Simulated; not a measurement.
# NiH (Fm-3m): heat capacity C_V against temperature, fitted and tested on a withheld row

System: NiH (Fm-3m), 1 Ni and 1 H in the cell. Cell as run: a = 2.595, b = 2.595, c = 2.595 Å, angles 60.0, 60.0, 60.0°, 2 atoms. From the study “NiH (Fm-3m): from the cell to its phonons”.

Method: DFT PBEsol, scalar-relativistic, plane waves, PAW; PAW set soft_1. Settings shared by all rows: cutoff 420 eV, 20×20×20 k-mesh, 4×4×4 q-mesh, Methfessel-Paxton occupations, smearing width 0.2 eV, PAW set soft 1. This run has no spin polarisation, although Ni can carry a moment. The phonon runs are without spin polarisation, although the cell has an odd electron count. These are harmonic frequencies at zero temperature: anharmonic shifts, linewidths and thermal expansion are left out.

Harmonic thermodynamic functions per atom, from the density of states. Interpolated from a 4×4×4 q mesh.

Results; the value marked ? is withheld:

| temperature (K) | heat capacity C_V (J/mol-atom/K) |
| --- | --- |
| 0 | 0.00 |
| 50 | 2.22 |
| 100 | 7.11 |
| 200 | 12.53 |
| 300 | 16.50 |
| 400 | 19.16 |
| 500 | 20.84 |
| 600 | 21.92 |
| 700 | 22.64 |
| 800 | 23.13 |
| 900 | ? |
| 1000 | 23.75 |

Fit the rows given and predict the heat capacity C_V at temperature = 900 K.

**Law.** At high temperature the harmonic heat capacity approaches 3R as C_V = 3R (1 − Θ²/20T²), a straight line in 1/T², with Θ the second-moment Debye temperature. Only rows above 0.85 × 3R are used. In symbols, C_V = c0 + c1 (10⁴/T²), with heat capacity C_V in J/mol-atom/K.

**Fit.** Least squares on 4 rows: the means are 0.0184528 for 10⁴/T² and 22.86 for the value; the sums about the means are Sxx = 1.7023e-4 and Sxy = -0.0174823. So c1 = Sxy/Sxx = -102.699 and c0 = 22.86 − c1 × 0.0184528 = 24.7551.

| temperature (K) | 10⁴/T² | computed | fit | computed − fit |
| --- | --- | --- | --- | --- |
| 600 | 0.027778 | 21.92 | 21.902 | 0.018 |
| 700 | 0.020408 | 22.64 | 22.659 | -0.019 |
| 800 | 0.015625 | 23.13 | 23.150 | -0.020 |
| 1000 | 0.01 | 23.75 | 23.728 | 0.022 |

The intercept, 24.76, stands against 3R = 24.94 J/(mol K). From the slope, Θ = √(−20 × 10⁴ c1 / c0) = 911 K. The 1/T⁴ term that the line leaves out flattens the slope, so this Θ is somewhat low.

**Prediction.** At temperature = 900 K, 10⁴/T² = 0.012346, so the law predicts 23.487 J/mol-atom/K. The computed value is 23.49 J/mol-atom/K, within one unit of its last digit of the prediction. The row lies between fitted rows, so this is an interpolation. The miss is of the size of the rounding of the printed values.

Cost of the run (DFPT phonons, PBEsol, NiH, 2 atoms, k-mesh 20×20×20, cutoff 420 eV, q-mesh 4×4×4): 2.9 min of wall time on 4 threads of AMD EPYC 9R14 (Zen 4), shared host.

[Hosts, paths, dates, database ids (printed as entryN), source tags and the programs' standing remarks are cut or masked in the printed files.]
